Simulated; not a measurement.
# The energy per atom of K3VO4 (P2_13)

Wanted: K3VO4 (P2_13) at rest, in the settings of the defect cells.

Program: an electronic-structure code. Level of theory: plane-wave PAW DFT, PBEsol; relaxation of a reference phase for chemical potentials; PAW set soft_1. Results are calculated unless marked as measured.

## 1. Starting point

The structure is cubic, space group P2_13 (No. 198). Conventional cell: a = 8.277 Å, b = 8.277 Å, c = 8.277 Å, α = 90.00°, β = 90.00°, γ = 90.00°. Nearest to K lie 7 O at 2.59 to 2.80 Å. Nearest to K lie 6 O at 2.71 to 3.06 Å. K has 6 O at 2.66 to 3.25 Å and 1 K at 3.26 Å nearest. V has 4 O at 1.71 to 1.73 Å nearest. Nearest to O lie 1 V at 1.73 Å and 5 K at 2.66 to 3.06 Å. O has 1 V at 1.71 Å and 4 K at 2.59 to 3.25 Å nearest. Farther neighbours and most contacts between anions are not listed.

## 2. Reference phase

Lattice and positions are set free, within the symmetry that the program keeps.

Input file pbesol/input.yaml:

```yaml
crystal:
  lattice:
    - [8.2766602, 0.0, 0.0]
    - [0.0, 8.2766602, 0.0]
    - [0.0, 0.0, 8.2766602]
  atoms:
    - { symbol: K, position: [0.46429092, 0.53570908, 0.03570908] }
    - { symbol: K, position: [0.51188888, 0.98811112, 0.01188888] }
    - { symbol: K, position: [0.48811112, 0.48811112, 0.48811112] }
    - { symbol: K, position: [0.96429092, 0.96429092, 0.96429092] }
    - { symbol: K, position: [0.53570908, 0.03570908, 0.46429092] }
    - { symbol: K, position: [0.03570908, 0.46429092, 0.53570908] }
    - { symbol: K, position: [0.21576599, 0.78423401, 0.28423401] }
    - { symbol: K, position: [0.28423401, 0.21576599, 0.78423401] }
    - { symbol: K, position: [0.01188888, 0.51188888, 0.98811112] }
    - { symbol: K, position: [0.98811112, 0.01188888, 0.51188888] }
    - { symbol: K, position: [0.78423401, 0.28423401, 0.21576599] }
    - { symbol: K, position: [0.71576599, 0.71576599, 0.71576599] }
    - { symbol: V, position: [0.73615163, 0.76384837, 0.23615163] }
    - { symbol: V, position: [0.76384837, 0.23615163, 0.73615163] }
    - { symbol: V, position: [0.26384837, 0.26384837, 0.26384837] }
    - { symbol: V, position: [0.23615163, 0.73615163, 0.76384837] }
    - { symbol: O, position: [0.53516497, 0.74553557, 0.29035777] }
    - { symbol: O, position: [0.35521995, 0.85521995, 0.64478005] }
    - { symbol: O, position: [0.85521995, 0.64478005, 0.35521995] }
    - { symbol: O, position: [0.74553557, 0.29035777, 0.53516497] }
    - { symbol: O, position: [0.03516497, 0.75446443, 0.70964223] }
    - { symbol: O, position: [0.24553557, 0.20964223, 0.46483503] }
    - { symbol: O, position: [0.20964223, 0.46483503, 0.24553557] }
    - { symbol: O, position: [0.96483503, 0.25446443, 0.79035777] }
    - { symbol: O, position: [0.29035777, 0.53516497, 0.74553557] }
    - { symbol: O, position: [0.46483503, 0.24553557, 0.20964223] }
    - { symbol: O, position: [0.79035777, 0.96483503, 0.25446443] }
    - { symbol: O, position: [0.64478005, 0.35521995, 0.85521995] }
    - { symbol: O, position: [0.75446443, 0.70964223, 0.03516497] }
    - { symbol: O, position: [0.70964223, 0.03516497, 0.75446443] }
    - { symbol: O, position: [0.14478005, 0.14478005, 0.14478005] }
    - { symbol: O, position: [0.25446443, 0.79035777, 0.96483503] }
basis:
  ecutwfc: 420
  xc_grid: 2
hamiltonian:
  xc: pbesol
  pseudopotentials: { kind: paw, paw: { folder: soft_1 }, xc_functional: pbe }
kpoints:
  mp_grid: { grid: [4, 4, 4] }
scf:
  occupations: { method: fermi_dirac, width: 0.01 }
  max_iter: 150
output:
  forces: true
  stress: true
relax:
  f_tol: 0.01
  max_steps: 60
  cell: {}
checkpoint:
  write: "../pbesol.run"
  compress: false
  write_wavefunctions: false
  write_every: 100000
```

Launch:

```sh
> dft run input.yaml --threads 4 --pin off --max-ram 7536MiB --backend cpu --events-out ev --progress --plain --runs-dir out
```

Numbers of over 12 decimals in the logs are rounded to 6 here.

Output:

```text
[... repeated set-up lines and file paths are left out, and long positions are rounded to six places ...]
Engine: dft, aarch64-unknown-linux-gnu
Pseudopotentials: kind: paw
Pseudopotential: K, paw, valence charge 9, recommended cutoff 420 eV (normal), soft_1/K.paw
Pseudopotential: V, paw, valence charge 13, recommended cutoff 420 eV (normal), soft_1/V.paw
Pseudopotential: O, paw, valence charge 6, recommended cutoff 420 eV (normal), soft_1/O.paw
Functional definition: PBEsol
  exchange = pbesol_x
  correlation = pbesol_c
Crystal: 32 atoms, lattice volume = 566.977 Å³
Basis set: ecut = 420 eV, 11067 PW (Γ), exchange–correlation on 120×120×120 points (8 copies of the dense FFT grid, shifted against one another)
Bands: 160, of which v1, the nominal top of the filled ones, is band 128 counted from 1 (127 counted from 0)
Symmetry: 12 space group operations
Space group: P213 (ITA 198), of the structure as read, at distance tolerance 8.3e-5 Å
k-points: 11 of 64 (time reversal used)
Non-local potential: K, projectors of the file, l = 0: 3, l = 1: 2, l = 2: 2
Non-local potential: V, projectors of the file, l = 0: 3, l = 1: 2, l = 2: 3, l = 3: 1
Non-local potential: O, projectors of the file, l = 0: 2, l = 1: 2, l = 2: 1
PAW form: soft (Blöchl's): semilocal exchange-correlation on the pseudo side does not see the compensation charge
PAW frozen core: K, regenerated for the run's functional, and the local potential with it (the file was generated under x = pbe(κ = 0.804, μ = 0.219515), c = pbe(β = 0.066725))
PAW frozen core: V, regenerated for the run's functional, and the local potential with it (the file was generated under x = pbe(κ = 0.804, μ = 0.219515), c = pbe(β = 0.066725))
PAW frozen core: O, regenerated for the run's functional, and the local potential with it (the file was generated under x = pbe(κ = 0.804, μ = 0.219515), c = pbe(β = 0.066725))
PAW one-centre angular grid: K, 110 points (default); XC on 64 Gauss nodes
PAW one-centre angular grid: V, 590 points (default); XC on 64 Gauss nodes
PAW one-centre angular grid: O, 110 points (default); XC on 64 Gauss nodes
Initial density: superposition of atomic densities (chi_scale 0.1, normalization cell, long waves kept (reshape's long-wave potential 0.02 eV rms))
Initial wavefunctions: pseudopotential atomic-orbital guess
Functional: x = pbesol(κ = 0.804, μ = 0.123457), c = pbesol(β = 0.046)
SCF iter   1: F=—  HF=-38742.293462 eV  |F-HF|=—  |Δ(HF+E_count)|=         —  Δρ=6.59e-2  dr2=2.21e1  ethr=3.10e-3  ⟨swp⟩=6.0  Hψ=6408  notcnv=0  defer=54
preconditioner: auto → Resta (q_TF=auto, 2.390 Å⁻¹)  ε∞=3.7  [insulator: Δε(μ)=2.979 eV  Ē_g=13.317 eV  σ=0.010 eV  W_gap=1.00  n_scr=122 (ndim 8)  ℏωp=22.1 eV  f_vac=0.000  D(μ)=0.00/eV (n_scr^D=0)  ε∞_Penn≈3.7]
SCF iter   2: F=—  HF=-38736.847768 eV  |F-HF|=—  |Δ(HF+E_count)|=    5.45e0  Δρ=2.16e-2  dr2=3.39e0  ethr=3.10e-3  ⟨swp⟩=3.0  Hψ=3874  notcnv=0  defer=258
SCF iter   3: F=—  HF=-38736.326966 eV  |F-HF|=—  |Δ(HF+E_count)|=   5.21e-1  Δρ=8.20e-3  dr2=4.86e-1  ethr=1.32e-3  ⟨swp⟩=2.0  Hψ=2828  notcnv=0  defer=258
SCF iter   4: F=—  HF=-38736.395934 eV  |F-HF|=—  |Δ(HF+E_count)|=   6.90e-2  Δρ=2.27e-3  dr2=3.50e-2  ethr=1.90e-4  ⟨swp⟩=2.5  Hψ=2484  notcnv=0  defer=258
SCF iter   5: F=—  HF=-38736.419853 eV  |F-HF|=—  |Δ(HF+E_count)|=   2.39e-2  Δρ=5.49e-4  dr2=2.21e-3  ethr=1.37e-5  ⟨swp⟩=2.4  Hψ=2481  notcnv=0  defer=258
SCF iter   6: F=—  HF=-38736.422493 eV  |F-HF|=—  |Δ(HF+E_count)|=   2.64e-3  Δρ=2.05e-4  dr2=3.05e-4  ethr=8.63e-7  ⟨swp⟩=2.0  Hψ=2558  notcnv=0  defer=258
SCF iter   7: F=—  HF=-38736.422657 eV  |F-HF|=—  |Δ(HF+E_count)|=   1.64e-4  Δρ=5.39e-5  dr2=1.77e-5  ethr=1.19e-7  ⟨swp⟩=2.0  Hψ=2426  notcnv=0  defer=258
SCF iter   8: F=—  HF=-38736.422414 eV  |F-HF|=—  |Δ(HF+E_count)|=   2.43e-4  Δρ=1.35e-5  dr2=1.22e-6  ethr=6.93e-9  ⟨swp⟩=2.0  Hψ=2684  notcnv=0  defer=258
SCF iter   9: F=-38736.422415 eV  HF=-38736.422415 eV  |F-HF|=6.02e-9  |Δ(HF+E_count)|=   7.67e-7  Δρ=3.70e-6  dr2=6.79e-8  ethr=3.91e-11  ⟨swp⟩=2.0  Hψ=6078  notcnv=0
SCF 1 converged in 9 iterations: F = -38736.422415 eV  dr2 = 6.79e-8
  greatest PAW one-centre occupation: 1.000 electrons in one spin orbital (limit 2), on the V atom at site 12 (counted from 0), in its partial waves of l = 0
relax step   1: F+E_penalty+E_count = -38736.42241483 eV  Δ(F+E_penalty+E_count) = +0.000e0 eV  max|allowed force component| = 2.244e-1 eV/Å  Δτ_max = 0.0000 Å  P = -1.165 GPa  Ω = 566.977 Å³  (9 SCF iters, dr2 threshold 1.00e-7 eV, accepted)
[... the SCF cycles and remarks between the steps are left out from here to the last step ...]
relax step   2: F+E_penalty+E_count = -38736.44540897 eV  Δ(F+E_penalty+E_count) = -2.299e-2 eV  max|allowed force component| = 1.499e-1 eV/Å  Δτ_max = 0.0583 Å  P = +0.049 GPa  Ω = 556.523 Å³  energy of the carried Pulay correction = +1.579e-2 eV  (8 SCF iters, dr2 threshold 3.20e-6 eV, accepted)
relax step   3: F+E_penalty+E_count = -38736.46810279 eV  Δ(F+E_penalty+E_count) = -2.269e-2 eV  max|allowed force component| = 2.883e-2 eV/Å  Δτ_max = 0.0359 Å  P = -0.063 GPa  Ω = 559.969 Å³  energy of the carried Pulay correction = +1.055e-2 eV  (7 SCF iters, dr2 threshold 1.40e-6 eV, accepted)
relax step   4: F+E_penalty+E_count = -38736.46793804 eV  Δ(F+E_penalty+E_count) = +1.647e-4 eV  max|allowed force component| = 6.394e-3 eV/Å  Δτ_max = 0.0038 Å  P = -0.007 GPa  Ω = 560.406 Å³  energy of the carried Pulay correction = +9.891e-3 eV  (6 SCF iters, dr2 threshold 5.20e-8 eV, accepted)
Initial wavefunctions: pseudopotential atomic-orbital guess (no wavefunctions were taken with the density)
iter 1 solved again at ethr=7.04e-8 eV; its pass at ethr=3.10e-3 eV (dr2=1.80e-4 eV) is discarded
SCF iter   1: F=—  HF=-38736.458494 eV  |F-HF|=—  |Δ(HF+E_count)|=         —  Δρ=5.78e-5  dr2=2.67e-6  ethr=7.04e-8  ⟨swp⟩=4.1  Hψ=11487  notcnv=0
SCF iter   2: F=—  HF=-38736.458168 eV  |F-HF|=—  |Δ(HF+E_count)|=   3.26e-4  Δρ=3.11e-5  dr2=2.35e-6  ethr=1.04e-9  ⟨swp⟩=2.0  Hψ=2992  notcnv=0
SCF iter   3: F=—  HF=-38736.458170 eV  |F-HF|=—  |Δ(HF+E_count)|=   1.39e-6  Δρ=2.57e-5  dr2=3.31e-6  ethr=9.17e-10  ⟨swp⟩=2.0  Hψ=2992  notcnv=0
SCF iter   4: F=—  HF=-38736.458170 eV  |F-HF|=—  |Δ(HF+E_count)|=   2.01e-7  Δρ=3.66e-6  dr2=1.93e-8  ethr=9.17e-10  ⟨swp⟩=2.2  Hψ=2241  notcnv=0
SCF iter   5: F=—  HF=-38736.458170 eV  |F-HF|=—  |Δ(HF+E_count)|=   2.99e-8  Δρ=7.41e-7  dr2=2.85e-9  ethr=7.55e-12  ⟨swp⟩=2.0  Hψ=2833  notcnv=0
SCF iter   6: F=—  HF=-38736.458170 eV  |F-HF|=—  |Δ(HF+E_count)|=  6.18e-10  Δρ=3.54e-7  dr2=9.02e-10  ethr=1.11e-12  ⟨swp⟩=2.0  Hψ=2280  notcnv=0
SCF iter   7: F=-38736.458170 eV  HF=-38736.458170 eV  |F-HF|=2.18e-11  |Δ(HF+E_count)|=  2.84e-10  Δρ=1.04e-7  dr2=7.77e-11  ethr=1.00e-12  ⟨swp⟩=3.0  Hψ=4620  notcnv=0
SCF 5 converged in 7 iterations: F = -38736.458170 eV  dr2 = 7.77e-11
relax step   5: F+E_penalty+E_count = -38736.45816953 eV  Δ(F+E_penalty+E_count) = +9.769e-3 eV  max|allowed force component| = 6.430e-3 eV/Å  Δτ_max = 0.0000 Å  P = -0.036 GPa  Ω = 560.406 Å³  stress off target by 3.58e-2 GPa  SCF on the basis re-selected at this cell (its energy is not comparable with the rows above)  (7 SCF iters)
basis re-selected at this cell: Δ(F+E_penalty+E_count) = +9.769e-3 eV, ΔP = -0.029 GPa vs the last step (what re-selecting the basis moved, of the pressure what is left beyond the Pulay correction that the steps carried, after the strain that the cell walked [...]
SCF converged after 7 iterations
Free energy (F): -38736.458170 eV
Harris-Foulkes:  -38736.458170 eV  (|F-HF|=2.18e-11)
Internal energy: -38736.458170 eV  (E = F + TS)
E sigma→0 (E₀):  -38736.458170 eV
Fermi energy:    6.145236 eV
--- Per-component energies (eV) ---
  E_band       = -2453.903797
  E_kinetic    = 6922.342830
  E_local      = -20647.658632  (includes V_loc(G=0)·N_el)
  E_nonlocal   = 1326.118003
  E_hartree    = 7917.625965
  E_xc         = -3198.796581
  E_vxc        = -4009.093858  (∫ρ·V_xc dr)
  E_paw        = -16038.955925  (= ΣΔE_a)
  E_vpaw       = -1880.881891  (= ΣTr[D̂ρ^β])
  E_aug_tail   = 0.017063  (compensation charges beyond the density's cutoff)
  E_ewald      = -15019.608839
  E_core_change = 2.457947  (= ΣΔE_core)
  E_smearing   = -0.000000  (= −TS)
  E_closure    = 0.000000  (closes the sum)
  Σ components = -38736.458170   (vs F -38736.458170, Δ=0.00e0)
--- Forces (eV/Å), atoms counted from 1 ---
  atom   1  K     -0.00057029     0.00057029     0.00057029
  atom   2  K     -0.00233345     0.00233345    -0.00233345
  atom   3  K      0.00233345     0.00233345     0.00233345
  atom   4  K     -0.00057029    -0.00057029    -0.00057029
  atom   5  K      0.00057029     0.00057029    -0.00057029
  atom   6  K      0.00057029    -0.00057029     0.00057029
  atom   7  K      0.00311436    -0.00311436    -0.00311436
  atom   8  K     -0.00311436     0.00311436    -0.00311436
  atom   9  K     -0.00233345    -0.00233345     0.00233345
  atom  10  K      0.00233345    -0.00233345    -0.00233345
  atom  11  K     -0.00311436    -0.00311436     0.00311436
  atom  12  K      0.00311436     0.00311436     0.00311436
  atom  13  V     -0.00643042     0.00643042    -0.00643042
  atom  14  V      0.00643042    -0.00643042    -0.00643042
  atom  15  V      0.00643042     0.00643042     0.00643042
  atom  16  V     -0.00643042    -0.00643042     0.00643042
  atom  17  O      0.00012391    -0.00193586     0.00095001
  atom  18  O      0.00088378     0.00088378    -0.00088378
  atom  19  O      0.00088378    -0.00088378     0.00088378
  atom  20  O     -0.00193586     0.00095001     0.00012391
  atom  21  O      0.00012391     0.00193586    -0.00095001
  atom  22  O     -0.00193586    -0.00095001    -0.00012391
  atom  23  O     -0.00095001    -0.00012391    -0.00193586
  atom  24  O     -0.00012391     0.00193586     0.00095001
  atom  25  O      0.00095001     0.00012391    -0.00193586
  atom  26  O     -0.00012391    -0.00193586    -0.00095001
  atom  27  O      0.00095001    -0.00012391     0.00193586
  atom  28  O     -0.00088378     0.00088378     0.00088378
  atom  29  O      0.00193586    -0.00095001     0.00012391
  atom  30  O     -0.00095001     0.00012391     0.00193586
  atom  31  O     -0.00088378    -0.00088378    -0.00088378
  atom  32  O      0.00193586     0.00095001    -0.00012391
  max |Σ_I F_I| component: 7.54e-18 eV/Å
--- Stress (GPa, compression-positive) ---
       -0.035845       0.000000       0.000000
        0.000000      -0.035845       0.000000
        0.000000       0.000000      -0.035845
  P = ⅓ Tr σ = -0.0358 GPa (-0.358 kbar)
--- Relaxed structure (4 steps of the walk, 4 accepted, 1 SCFs on fresh bases) ---
  F+E_penalty+E_count = -38736.45816953 eV   max|allowed force component| = 6.430e-3 eV/Å   (the final SCF, on the basis selected at the relaxed cell)
  cell:  # Å, volume = 560.4060 Å³
    - [8.244562, 0, 0]
    - [0, 8.244562, 0]
    - [0, 0, 8.244562]
  atoms:
    - { symbol: K, position: [0.464665, 0.535335, 0.035335] }
    - { symbol: K, position: [0.511704, 0.988296, 0.011704] }
    - { symbol: K, position: [0.488296, 0.488296, 0.488296] }
    - { symbol: K, position: [0.964665, 0.964665, 0.964665] }
    - { symbol: K, position: [0.535335, 0.035335, 0.464665] }
    - { symbol: K, position: [0.035335, 0.464665, 0.535335] }
    - { symbol: K, position: [0.218213, 0.781787, 0.281787] }
    - { symbol: K, position: [0.281787, 0.218213, 0.781787] }
    - { symbol: K, position: [0.011704, 0.511704, 0.988296] }
    - { symbol: K, position: [0.988296, 0.011704, 0.511704] }
    - { symbol: K, position: [0.781787, 0.281787, 0.218213] }
    - { symbol: K, position: [0.718213, 0.718213, 0.718213] }
    - { symbol: V, position: [0.736493, 0.763507, 0.236493] }
    - { symbol: V, position: [0.763507, 0.236493, 0.736493] }
    - { symbol: V, position: [0.263507, 0.263507, 0.263507] }
    - { symbol: V, position: [0.236493, 0.736493, 0.763507] }
    - { symbol: O, position: [0.535516, 0.744299, 0.290118] }
    - { symbol: O, position: [0.355298, 0.855298, 0.644702] }
    - { symbol: O, position: [0.855298, 0.644702, 0.355298] }
    - { symbol: O, position: [0.744299, 0.290118, 0.535516] }
    - { symbol: O, position: [0.035516, 0.755701, 0.709882] }
    - { symbol: O, position: [0.244299, 0.209882, 0.464484] }
    - { symbol: O, position: [0.209882, 0.464484, 0.244299] }
    - { symbol: O, position: [0.964484, 0.255701, 0.790118] }
    - { symbol: O, position: [0.290118, 0.535516, 0.744299] }
    - { symbol: O, position: [0.464484, 0.244299, 0.209882] }
    - { symbol: O, position: [0.790118, 0.964484, 0.255701] }
    - { symbol: O, position: [0.644702, 0.355298, 0.855298] }
    - { symbol: O, position: [0.755701, 0.709882, 0.035516] }
    - { symbol: O, position: [0.709882, 0.035516, 0.755701] }
    - { symbol: O, position: [0.144702, 0.144702, 0.144702] }
    - { symbol: O, position: [0.255701, 0.790118, 0.964484] }
```

It took 1.8 min on 4 threads of Arm Neoverse V2, shared host; peak memory 2.2 GiB.

The steps of the relaxation:

```csv
step,energy less that of the first step (eV),largest force component (eV/Å),pressure (GPa),volume (Å³)
1,0.0000,0.2244,-1.17,566.98
2,-0.0230,0.1499,0.05,556.52
3,-0.0457,0.0288,-0.06,559.97
4,-0.0455,0.0064,-0.01,560.41
5*,-0.0358,0.0064,-0.04,560.41
```

Relaxation steps marked * repeat the geometry before them on a plane-wave basis chosen anew for their cell, so energy and pressure can jump there.

Forces are held to the 12 operations that the run works with; a distortion that breaks them can't arise in this run.

```
conventional cell, symmetrised  before  after  change
                         a (Å)   8.277  8.245  -0.4 %
                         b (Å)   8.277  8.245  -0.4 %
                         c (Å)   8.277  8.245  -0.4 %
              volume (Å³/atom)   17.72  17.51  -1.2 %
```

The atoms that moved most (Å, as changes of fractional coordinates times the final cell):

```
atom      dx      dy      dz  length
  K7   0.020  -0.020  -0.020   0.035
  K8  -0.020   0.020  -0.020   0.035
 K11  -0.020  -0.020   0.020   0.035
 K12   0.020   0.020   0.020   0.035
 O22  -0.010   0.002  -0.003   0.011
 O26  -0.003  -0.010   0.002   0.011
 O23   0.002  -0.003  -0.010   0.011
 O21   0.003   0.010   0.002   0.011
```

The relaxed structure:

```
K V O
1.0
     8.24456    0.00000    0.00000
     0.00000    8.24456    0.00000
     0.00000    0.00000    8.24456
K V O
12 4 16
Direct
  0.46466 0.53534 0.03534
  0.51170 0.98830 0.01170
  0.48830 0.48830 0.48830
  0.96466 0.96466 0.96466
  0.53534 0.03534 0.46466
  0.03534 0.46466 0.53534
  0.21821 0.78179 0.28179
  0.28179 0.21821 0.78179
  0.01170 0.51170 0.98830
  0.98830 0.01170 0.51170
  0.78179 0.28179 0.21821
  0.71821 0.71821 0.71821
  0.73649 0.76351 0.23649
  0.76351 0.23649 0.73649
  0.26351 0.26351 0.26351
  0.23649 0.73649 0.76351
  0.53552 0.74430 0.29012
  0.35530 0.85530 0.64470
  0.85530 0.64470 0.35530
  0.74430 0.29012 0.53552
  0.03552 0.75570 0.70988
  0.24430 0.20988 0.46448
  0.20988 0.46448 0.24430
  0.96448 0.25570 0.79012
  0.29012 0.53552 0.74430
  0.46448 0.24430 0.20988
  0.79012 0.96448 0.25570
  0.64470 0.35530 0.85530
  0.75570 0.70988 0.03552
  0.70988 0.03552 0.75570
  0.14470 0.14470 0.14470
  0.25570 0.79012 0.96448
```

This step gave:

| Item | Value |
| --- | --- |
| energy per atom on the program's zero | -1210.5143 eV |

The relaxation ends with a largest force component of 0.0064 eV/Å and a pressure of -0.04 GPa.

## 3. Outcome

```json
{"formation energy from K (bcc), V (bcc) and O (O2 molecule)": "-2.195 eV/atom", "volume per atom, start and end": "17.72 and 17.51 Å³", "cell vectors at the end, lengths": "8.245, 8.245, 8.245 Å"}
```

What this shows: The cell shrank by 1.2 % in volume. First to last step the energy falls by 0.036 eV, across changes of basis; the largest move, 0.035 Å, is that of K7 and 3 other atoms alike. The energy per atom is on the program's own zero and has a meaning only in differences between runs alike.

[Logs are printed without paths, hosts, clocks, repeated set-up lines and the standing remarks that a program may print on its own settings, such as how far it seeks lower states.]

[Elemental Th, Pa, Ac and Ra were run at their measured lattice, without relaxation.]

[Hosts, paths, dates, database ids (printed as entryN), source tags and the programs' standing remarks are cut or masked in the printed files.]
